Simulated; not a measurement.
## BaMn2Sb2: parallel and opposed starts

Does BaMn2Sb2 prefer parallel or opposed moments?

Method: PBE; plane-wave spin-polarised DFT, collinear, PAW, self-consistent single point; PAW set soft_1.

### Step 1. Set-up

Symmetry: I4/mmm, No. 139, tetragonal system. Conventional cell: a = 4.530 Å, b = 4.530 Å, c = 12.944 Å, α = 90.00°, β = 90.00°, γ = 90.00°. Nearest to Ba lie 8 Sb at 3.66 Å and 8 Mn at 3.95 Å. Nearest to Mn lie 4 Sb at 2.70 Å and 4 Mn at 3.20 Å and 4 Ba at 3.95 Å. Nearest to Sb lie 4 Mn at 2.70 Å and 1 Sb at 3.53 Å and 4 Ba at 3.66 Å. Farther neighbours are not listed.

Coordinates:

```cif
data_structure
_symmetry_space_group_name_H-M 'I4/mmm'
_symmetry_Int_Tables_number 139
_cell_length_a 4.5303
_cell_length_b 4.5303
_cell_length_c 12.9438
_cell_angle_alpha 90.000
_cell_angle_beta 90.000
_cell_angle_gamma 90.000
_cell_volume 265.65
loop_
_atom_site_label
_atom_site_type_symbol
_atom_site_symmetry_multiplicity
_atom_site_Wyckoff_symbol
_atom_site_fract_x
_atom_site_fract_y
_atom_site_fract_z
_atom_site_occupancy
Ba1 Ba 2 a 0.00000 0.00000 0.00000 1
Mn1 Mn 4 d 0.00000 0.50000 0.25000 1
Sb1 Sb 4 e 0.50000 0.50000 0.13623 1
```

### Step 2. Order 1, typed as ferro ++

The density is converged from the given moments; the state reached depends on that start.

All moments start parallel, the simplest order.

Contents of input.yaml:

```yaml
crystal:
  lattice:
    - [-2.265153, 2.265153, 6.471912]
    - [2.265153, -2.265153, 6.471912]
    - [2.265153, 2.265153, -6.471912]
  atoms:
    - { symbol: Ba, position: [0.0, 0.0, 0.0] }
    - { symbol: Mn, position: [0.75, 0.25, 0.5], spin: 3.5 }
    - { symbol: Mn, position: [0.25, 0.75, 0.5], spin: 3.5 }
    - { symbol: Sb, position: [0.636233, 0.636233, 0.0] }
    - { symbol: Sb, position: [0.363767, 0.363767, 0.0] }
magnetization:
  spin_polarized: true
kpoints:
  mp_grid: { grid: [10, 10, 10] }
hamiltonian:
  xc: pbe
  pseudopotentials: { kind: paw, paw: { folder: soft_1 } }
scf:
  occupations: { method: fermi_dirac, width: 0.05 }
  lower_state_search: "off"
checkpoint:
  write: ground.run
  compress: false
  write_wavefunctions: false
  write_every: 100000
```

Run with:

```bash
> dft run input.yaml --threads 4 --pin off --max-ram 8192MiB --backend cpu --events-out ev --progress --plain --runs-dir out
```

Numbers of over 12 decimals in the logs are rounded to 6 here.

Output:

```text
basis.fft_grid_basis auto: the FFT boxes are laid along the combinations [[1, 0, 1], [0, 1, 1], [0, 0, 1]] of the cell's own vectors, 4.530, 4.530 and 7.221 Å long. The dense box has 32×32×50 points. Along the cell's own vectors, as sized, it would have 50×50×50, 2.44 times as many. Of the 16 symmetry operations that the crystal satisfies within crystal.symmetry.tolerance (time reversal apart; of a slab, those that k [...]
Engine: dft, aarch64-unknown-linux-gnu
Pseudopotentials: kind: paw
Pseudopotential: Ba, paw, valence charge 10, recommended cutoff 420 eV (normal), soft_1/Ba.paw
Pseudopotential: Mn, paw, valence charge 15, recommended cutoff 420 eV (normal), soft_1/Mn.paw
Pseudopotential: Sb, paw, valence charge 15, recommended cutoff 420 eV (normal), soft_1/Sb.paw
Functional definition: PBE
  parameter kappa = 0.804
  parameter beta = 0.066725
  exchange = pbe_x(kappa = kappa, mu = beta*pi^2/3)
  correlation = pbe_c(beta = beta)
Crystal: 5 atoms, lattice volume = 132.827 Å³
Basis set: ecut = 420 eV, 2573 PW (Γ), FFT grids on a1+a3, a2+a3, a3
Bands: 47, of which v1, the nominal top of the filled ones, is band 35 counted from 1 (34 counted from 0)
Symmetry: 16 space group operations
Space group: I4/mmm (ITA 139), of the structure as read, at distance tolerance 5.1e-5 Å
Magnetic group: BNS 139.531 (UNI 1191), of the structure as read, at distance tolerance 5.1e-5 Å
k-points: 102 of 1000
Non-local potential: Ba, projectors of the file, l = 0: 3, l = 1: 2, l = 2: 2, l = 3: 2
Non-local potential: Mn, projectors of the file, l = 0: 3, l = 1: 2, l = 2: 3, l = 3: 1
Non-local potential: Sb, projectors of the file, l = 0: 2, l = 1: 2, l = 2: 2, l = 3: 1
PAW form: soft (Blöchl's): semilocal exchange-correlation on the pseudo side does not see the compensation charge
PAW one-centre angular grid: Ba, 194 points (default); XC on 64 Gauss nodes
PAW one-centre angular grid: Mn, 590 points (default); XC on 64 Gauss nodes
PAW one-centre angular grid: Sb, 590 points (default); XC on 64 Gauss nodes
Initial density: superposition of atomic densities (chi_scale 0.1, normalization cell, long waves kept (reshape's long-wave potential 0.01 eV rms))
Starting moments: Σ|m| = 7 μB on 2 of 5 sites
Initial wavefunctions: pseudopotential atomic-orbital guess
Functional: x = pbe(κ = 0.804, μ = 0.219515), c = pbe(β = 0.066725)
SCF iter   1: F=—  HF=-26720.595205 eV  |F-HF|=—  |Δ(HF+E_count)|=         —  Δρ=6.52e-2 (↑4.77e-2 ↓6.52e-2)  dr2=2.23e1  dr2_m=1.52e-1  M=5.788 μB ∫|m|=6.359 μB  β_m=0.30  ethr=3.10e-3  ⟨swp⟩=11.5  Hψ=47979  notcnv=0  defer=45
preconditioner: auto → Kerker (q_TF=auto, 2.452 Å⁻¹)  [metal: Δε(μ)=0.002 eV  Ē_g=7.905 eV  σ=0.050 eV  W_gap=0.01  n_scr=32 (ndim 8)  ℏωp=18.2 eV  f_vac=0.000  D(μ)=5.45/eV (n_scr^D=32)]
spin=Collinear: Kerker preconditioning applied to the charge; magnetization (m = ρ↑ − ρ↓) channel mixes plain (no charge-response kernel on spin).
SCF iter   2: F=—  HF=-26718.740280 eV  |F-HF|=—  |Δ(HF+E_count)|=    1.85e0  Δρ=2.34e-2 (↑1.56e-2 ↓2.34e-2)  dr2=2.66e0  dr2_m=6.32e-2  M=7.130 μB ∫|m|=7.532 μB  β_m=0.30  ethr=3.10e-3  ⟨swp⟩=3.2  Hψ=23266  notcnv=0  defer=475
Mixer restart at iter 2: flushing history
spin-set hold released at iteration 2 (the charge has settled, or the pull on large starting moments outlasts its swing): the magnetisation degrees of freedom join the quasi-Newton model from the next iteration; the mixer history was flushed
SCF iter   3: F=—  HF=-26718.310087 eV  |F-HF|=—  |Δ(HF+E_count)|=   4.30e-1  Δρ=1.44e-2 (↑1.44e-2 ↓9.66e-3)  dr2=1.17e0  dr2_m=5.63e-2  M=7.023 μB ∫|m|=7.477 μB  β_m=0.34  ethr=3.10e-3  ⟨swp⟩=2.7  Hψ=14933  notcnv=0  defer=525
SCF iter   4: F=—  HF=-26718.158128 eV  |F-HF|=—  |Δ(HF+E_count)|=   1.52e-1  Δρ=1.01e-2 (↑8.92e-3 ↓1.01e-2)  dr2=5.32e-1  dr2_m=5.64e-2  M=7.210 μB ∫|m|=7.653 μB  β_m=0.37  ethr=1.67e-3  ⟨swp⟩=2.0  Hψ=10932  notcnv=0  defer=529
SCF iter   5: F=—  HF=-26718.063811 eV  |F-HF|=—  |Δ(HF+E_count)|=   9.43e-2  Δρ=7.33e-3 (↑4.19e-3 ↓7.33e-3)  dr2=1.66e-1  dr2_m=2.58e-2  M=7.409 μB ∫|m|=7.864 μB  β_m=0.72  ethr=7.60e-4  ⟨swp⟩=3.1  Hψ=14783  notcnv=0  defer=522
SCF iter   6: F=—  HF=-26718.041440 eV  |F-HF|=—  |Δ(HF+E_count)|=   2.24e-2  Δρ=1.42e-3 (↑8.89e-4 ↓1.42e-3)  dr2=1.44e-2  dr2_m=1.50e-4  M=7.599 μB ∫|m|=8.061 μB  β_m=0.72  ethr=2.36e-4  ⟨swp⟩=3.5  Hψ=16577  notcnv=0  defer=523
SCF iter   7: F=—  HF=-26718.040578 eV  |F-HF|=—  |Δ(HF+E_count)|=   8.62e-4  Δρ=7.13e-4 (↑3.97e-4 ↓7.13e-4)  dr2=1.60e-3  dr2_m=5.55e-5  M=7.578 μB ∫|m|=8.044 μB  β_m=0.86  ethr=2.05e-5  ⟨swp⟩=2.1  Hψ=11707  notcnv=0  defer=522
SCF iter   8: F=—  HF=-26718.040563 eV  |F-HF|=—  |Δ(HF+E_count)|=   1.45e-5  Δρ=1.96e-4 (↑1.96e-4 ↓1.14e-4)  dr2=1.35e-4  dr2_m=6.41e-6  M=7.576 μB ∫|m|=8.040 μB  β_m=0.93  ethr=2.28e-6  ⟨swp⟩=2.0  Hψ=12213  notcnv=0  defer=522
SCF iter   9: F=—  HF=-26718.040581 eV  |F-HF|=—  |Δ(HF+E_count)|=   1.75e-5  Δρ=4.22e-5 (↑4.22e-5 ↓3.93e-5)  dr2=1.15e-5  dr2_m=2.40e-7  M=7.574 μB ∫|m|=8.038 μB  β_m=0.97  ethr=1.93e-7  ⟨swp⟩=2.2  Hψ=12229  notcnv=0  defer=522
SCF iter  10: F=—  HF=-26718.040582 eV  |F-HF|=—  |Δ(HF+E_count)|=   1.51e-6  Δρ=2.60e-5 (↑1.35e-5 ↓2.60e-5)  dr2=3.06e-6  dr2_m=8.48e-8  M=7.573 μB ∫|m|=8.037 μB  β_m=0.98  ethr=1.65e-8  ⟨swp⟩=2.0  Hψ=12785  notcnv=0  defer=522
SCF iter  11: F=—  HF=-26718.040582 eV  |F-HF|=—  |Δ(HF+E_count)|=   5.46e-8  Δρ=1.32e-5 (↑1.04e-5 ↓1.32e-5)  dr2=1.15e-6  dr2_m=6.40e-9  M=7.573 μB ∫|m|=8.037 μB  β_m=0.99  ethr=4.38e-9  ⟨swp⟩=1.0  Hψ=9069  notcnv=0  defer=522
iter 12 met the thresholds in force, and the SCF goes on: an eigenvalue changes by 0.82 meV, over its tolerance of 0.50 meV (output.eigenvalues, Limitations)
SCF iter  12: F=-26718.040582 eV  HF=-26718.040582 eV  |F-HF|=3.87e-8  |Δ(HF+E_count)|=   7.74e-8  Δρ=3.57e-6 (↑3.57e-6 ↓1.44e-6)  dr2=4.73e-8  dr2_m=2.41e-9  M=7.573 μB ∫|m|=8.037 μB  β_m=1.00  ethr=1.43e-10  ⟨swp⟩=2.0  Hψ=24916  notcnv=0
iter 13 met the thresholds in force, and the SCF goes on: an eigenvalue changes by 0.97 meV, over its tolerance of 0.50 meV (output.eigenvalues, Limitations)
SCF iter  13: F=-26718.040582 eV  HF=-26718.040582 eV  |F-HF|=4.71e-8  |Δ(HF+E_count)|=   2.11e-9  Δρ=3.18e-6 (↑2.63e-6 ↓3.18e-6)  dr2=4.79e-8  dr2_m=3.26e-10  M=7.573 μB ∫|m|=8.038 μB  β_m=1.00  ethr=6.75e-11  ⟨swp⟩=1.0  Hψ=26105  notcnv=0
Mixer restart at iter 13: flushing history
SCF iter  14: F=-26718.040580 eV  HF=-26718.040583 eV  |F-HF|=2.68e-6  |Δ(HF+E_count)|=   2.99e-7  Δρ=2.20e-5 (↑1.60e-5 ↓2.20e-5)  dr2=2.78e-6  dr2_m=1.76e-8  M=7.573 μB ∫|m|=8.037 μB  β_m=1.00  ethr=6.75e-11  ⟨swp⟩=3.0  Hψ=17616  notcnv=0  defer=520  κ⁻¹=1.0e0(r=1)
SCF iter  15: F=-26718.040582 eV  HF=-26718.040582 eV  |F-HF|=1.00e-8  |Δ(HF+E_count)|=   3.02e-7  Δρ=1.21e-6 (↑1.21e-6 ↓6.00e-7)  dr2=1.14e-8  dr2_m=3.62e-10  M=7.573 μB ∫|m|=8.038 μB  ethr=6.75e-11  ⟨swp⟩=1.0  Hψ=27620  notcnv=0
SCF 1 converged in 15 iterations: F = -26718.040582 eV  dr2 = 1.14e-8
  greatest PAW one-centre occupation: 1.000 electrons in one spin orbital (limit 2), on the Mn atom at site 2 (counted from 0), in its partial waves of l = 0
SCF converged after 15 iterations
an eigenvalue changed by more than its tolerance at an iteration that met the thresholds in force, so the SCF went on 2 times, its first undamped step at iteration 13: the last check found none over its tolerance
Magnetization: 7.5733 μB (38.7866 up, 31.2134 down)
Absolute magnetization: 8.0475 μB (∫|ρ↑−ρ↓|, with the PAW one-centre terms)
Spin contamination: 0.2978 ħ² per cell (⟨S²⟩ above its minimum at these occupations)
Per-site moments (μB) at R_I (Å): [(0.045502, 1.508382), (3.580640, 1.114469), (3.580640, 1.114469), (-0.057930, 1.114469), (-0.057930, 1.114469)]
Free energy (F): -26718.040582 eV
Harris-Foulkes:  -26718.040582 eV  (|F-HF|=1.00e-8)
Internal energy: -26718.003674 eV  (E = F + TS)
E sigma→0 (E₀):  -26718.022128 eV
Entropy (-TS):   -0.036908 eV (-7.382 meV/atom)
Fermi energy:    10.810634 eV
--- Per-component energies (eV) ---
  E_band       = -937.408782
  E_kinetic    = 1117.467149
  E_local      = -9833.548887  (includes V_loc(G=0)·N_el)
  E_nonlocal   = 1807.136384
  E_hartree    = 4016.755991
  E_xc         = -609.452475
  E_vxc        = -582.823301  (∫ρ·V_xc dr)
  E_paw        = -16951.803358  (= ΣΔE_a)
  E_vpaw       = -1479.155926  (= ΣTr[D̂ρ^β])
  E_aug_tail   = 0.000471  (compensation charges beyond the density's cutoff)
  E_ewald      = -6264.558950
  E_smearing   = -0.036908  (= −TS)
  E_closure    = -0.000000  (closes the sum)
  Σ components = -26718.040582   (vs F -26718.040582, Δ=0.00e0)
```

The job ended after 35 s (4 threads of Arm Neoverse V1, shared host; peak memory 1 GiB).

Site moment by atom:

| atom | site moment (μB) |
| --- | --- |
| Ba1 | 0.05 |
| Mn2 | 3.58 |
| Mn3 | 3.58 |
| Sb4 | -0.06 |
| Sb5 | -0.06 |

The run ends ferromagnetic, with moments up to 3.58 μB.

### Step 3. Run 2 (antiferro q=(1/2,1/2,1/2) +−−+)

Wavevectors q are in fractions of the reciprocal vectors of the first cell as typed.

Opposed moments come next; the k mesh has the same density, so that energies compare.

This order needs a doubled cell of 10 atoms.

input.yaml, the sections that differ from step 2:

```yaml
crystal:
  lattice:
    - [-4.530306, 4.530306, 12.943824]
    - [0.0, 0.0, 12.943824]
    - [0.0, 4.530306, 0.0]
  atoms:
    - { symbol: Ba, position: [0.0, 0.0, 0.0] }
    - { symbol: Ba, position: [0.5, 0.0, 0.0] }
    - { symbol: Mn, position: [0.0, 0.25, 0.5], spin: 3.5 }
    - { symbol: Mn, position: [0.5, 0.25, 0.5], spin: -3.5 }
    - { symbol: Mn, position: [0.5, 0.75, 0.5], spin: -3.5 }
    - { symbol: Mn, position: [0.0, 0.75, 0.5], spin: 3.5 }
    - { symbol: Sb, position: [0.0, 0.636233, 0.0] }
    - { symbol: Sb, position: [0.5, 0.636233, 0.0] }
    - { symbol: Sb, position: [0.0, 0.363767, 0.0] }
    - { symbol: Sb, position: [0.5, 0.363767, 0.0] }
kpoints:
  mp_grid: { grid: [5, 10, 10] }
# magnetization, hamiltonian, scf, checkpoint: as in step 2
```

Output:

```text
[...]
Crystal: 10 atoms, lattice volume = 265.655 Å³
Basis set: ecut = 420 eV, 5195 PW (Γ), FFT grids on a1−a2−a3, a2, a3
Bands: 93, of which v1, the nominal top of the filled ones, is band 70 counted from 1 (69 counted from 0)
Symmetry: 16 space group operations
[...]
k-points: 63 of 500
[...]
Starting moments: Σ|m| = 14 μB on 4 of 10 sites
Starting magnetic order: antiferromagnet; a translation exchanges its spin sublattices: spin-degenerate at every k-point
[...]
SCF iter   1: F=—  HF=-53441.501641 eV  |F-HF|=—  |Δ(HF+E_count)|=         —  Δρ=5.73e-2 (↑5.73e-2 ↓5.73e-2)  dr2=4.45e1  dr2_m=3.28e-1  M=0.000 μB ∫|m|=12.796 μB  β_m=0.30  ethr=3.10e-3  ⟨swp⟩=6.8  Hψ=24155  notcnv=0  defer=326
[...]
SCF iter  13: F=-53436.906497 eV  HF=-53436.906497 eV  |F-HF|=3.40e-8  |Δ(HF+E_count)|=   1.88e-8  Δρ=2.01e-6 (↑2.01e-6 ↓2.01e-6)  dr2=4.94e-8  dr2_m=2.10e-9  M=0.000 μB ∫|m|=16.344 μB  ethr=7.14e-11  ⟨swp⟩=3.0  Hψ=12400  notcnv=0
SCF 1 converged in 13 iterations: F = -53436.906497 eV  dr2 = 4.94e-8
[...]
SCF converged after 13 iterations
Magnetization: 0.0000 μB (70.0000 up, 70.0000 down)
Absolute magnetization: 16.3576 μB (∫|ρ↑−ρ↓|, with the PAW one-centre terms)
[...]
Per-site moments (μB) at R_I (Å): [(-8.935844250926507e-16, 1.508382), (8.935844250926507e-16, 1.508382), (3.663738, 1.114469), (-3.663738, 1.114469), (-3.663738, 1.114469), (3.663738, 1.114469), (1.0583430575234587e-15, 1.114469), (-1.102806729634569e-15, 1.114469), (1.0573253071122778e-15, 1.114469), (-1.1983055016657614e-15, 1.114469)]
Free energy (F): -53436.906497 eV
[...]
Internal energy: -53436.874050 eV  (E = F + TS)
E sigma→0 (E₀):  -53436.890273 eV
Entropy (-TS):   -0.032447 eV (-3.245 meV/atom)
Fermi energy:    10.976001 eV
[...]
```

Wall time 35 s (4 threads); peak memory 2 GiB; 2.3 min of CPU time.

Site moment by atom:

| atom | site moment (μB) |
| --- | --- |
| Ba1 | 0.00 |
| Ba2 | 0.00 |
| Mn3 | 3.66 |
| Mn4 | -3.66 |
| Mn5 | -3.66 |
| Mn6 | 3.66 |
| Sb7 | 0.00 |
| Sb8 | 0.00 |
| Sb9 | 0.00 |
| Sb10 | 0.00 |

The run ends antiferromagnetic, with moments up to 3.66 μB, 82.5 meV an atom below the first run in free energy.

### Step 4. Run 3 (antiferro +−)

The density is converged from the given moments; the state reached depends on that start.

input.yaml, the sections that differ from step 3:

```yaml
crystal:
  lattice:
    - [-2.265153, 2.265153, 6.471912]
    - [2.265153, -2.265153, 6.471912]
    - [2.265153, 2.265153, -6.471912]
  atoms:
    - { symbol: Ba, position: [0.0, 0.0, 0.0] }
    - { symbol: Mn, position: [0.75, 0.25, 0.5], spin: 3.5 }
    - { symbol: Mn, position: [0.25, 0.75, 0.5], spin: -3.5 }
    - { symbol: Sb, position: [0.636233, 0.636233, 0.0] }
    - { symbol: Sb, position: [0.363767, 0.363767, 0.0] }
kpoints:
  mp_grid: { grid: [10, 10, 10] }
# magnetization, hamiltonian, scf, checkpoint: as in step 3
```

Output:

```text
[...]
Crystal: 5 atoms, lattice volume = 132.827 Å³
Basis set: ecut = 420 eV, 2573 PW (Γ), FFT grids on a1+a3, a2+a3, a3
Bands: 47, of which v1, the nominal top of the filled ones, is band 35 counted from 1 (34 counted from 0)
Symmetry: 8 space group operations
[...]
k-points: 102 of 1000 (time reversal used)
[...]
Per-site moments (μB) at R_I (Å): [(-9.70521410237491e-7, 1.508382), (3.671109, 1.114469), (-3.671097, 1.114469), (-2.9352885550719196e-6, 1.114469), (-2.9352885549821443e-6, 1.114469)]
Free energy (F): -26718.512597 eV
[...]
Internal energy: -26718.508549 eV  (E = F + TS)
E sigma→0 (E₀):  -26718.510573 eV
Entropy (-TS):   -0.004048 eV (-0.810 meV/atom)
Fermi energy:    10.850075 eV
[...]
[key lines of the parts left out:]
SCF converged after 17 iterations
Magnetization: 0.0000 μB (35.0000 up, 35.0000 down)
```

Elapsed: 61 s, on 4 threads; peak memory 1.1 GiB.

Site moment by atom:

| atom | site moment (μB) |
| --- | --- |
| Ba1 | 0.00 |
| Mn2 | 3.67 |
| Mn3 | -3.67 |
| Sb4 | 0.00 |
| Sb5 | 0.00 |

The run ends antiferromagnetic, with moments up to 3.67 μB, 94.4 meV an atom below the first run in free energy.

### Step 5. Start 4: antiferro q=(0,0,1/2) +−+−

This order needs a doubled cell of 10 atoms.

input.yaml, the sections that differ from step 4:

```yaml
crystal:
  lattice:
    - [-2.265153, 2.265153, 6.471912]
    - [2.265153, -2.265153, 6.471912]
    - [4.530306, 4.530306, -12.943824]
  atoms:
    - { symbol: Ba, position: [0.0, 0.0, 0.0] }
    - { symbol: Ba, position: [0.0, 0.0, 0.5] }
    - { symbol: Mn, position: [0.75, 0.25, 0.25], spin: 3.5 }
    - { symbol: Mn, position: [0.75, 0.25, 0.75], spin: -3.5 }
    - { symbol: Mn, position: [0.25, 0.75, 0.25], spin: 3.5 }
    - { symbol: Mn, position: [0.25, 0.75, 0.75], spin: -3.5 }
    - { symbol: Sb, position: [0.636233, 0.636233, 0.0] }
    - { symbol: Sb, position: [0.636233, 0.636233, 0.5] }
    - { symbol: Sb, position: [0.363767, 0.363767, 0.0] }
    - { symbol: Sb, position: [0.363767, 0.363767, 0.5] }
kpoints:
  mp_grid: { grid: [10, 10, 5] }
# magnetization, hamiltonian, scf, checkpoint: as in step 4
```

Output:

```text
[...]
Crystal: 10 atoms, lattice volume = 265.655 Å³
Basis set: ecut = 420 eV, 5155 PW (Γ)
Bands: 93, of which v1, the nominal top of the filled ones, is band 70 counted from 1 (69 counted from 0)
Symmetry: 8 space group operations
[...]
k-points: 93 of 500
[...]
Starting moments: Σ|m| = 14 μB on 4 of 10 sites
[...]
Free energy (F): -53436.646881 eV
[...]
Internal energy: -53436.619306 eV  (E = F + TS)
E sigma→0 (E₀):  -53436.633093 eV
Entropy (-TS):   -0.027575 eV (-2.758 meV/atom)
Fermi energy:    10.856616 eV
[...]
[key lines of the parts left out:]
SCF converged after 13 iterations
Magnetization: 0.0000 μB (70.0000 up, 70.0000 down)
```

The job ended after 58 s (4 threads; peak memory 2.7 GiB).

The run ends antiferromagnetic, with moments up to 3.66 μB, 56.6 meV an atom below the first run in free energy.

[end of part 1 of 2]

[Logs and program files are shortened in this print: banners, set-up blocks, solver, clock and traceback lines can be left out without a mark of their own.]

[Logs are printed without paths, hosts, clocks, repeated set-up lines and the standing remarks that a program may print on its own settings, such as how far it seeks lower states.]

[Hosts, paths, dates, database ids (printed as entryN), source tags and the programs' standing remarks are cut or masked in the printed files.]

[Where a cell is said to come from a database of computed structures, the database is the Materials Project.]
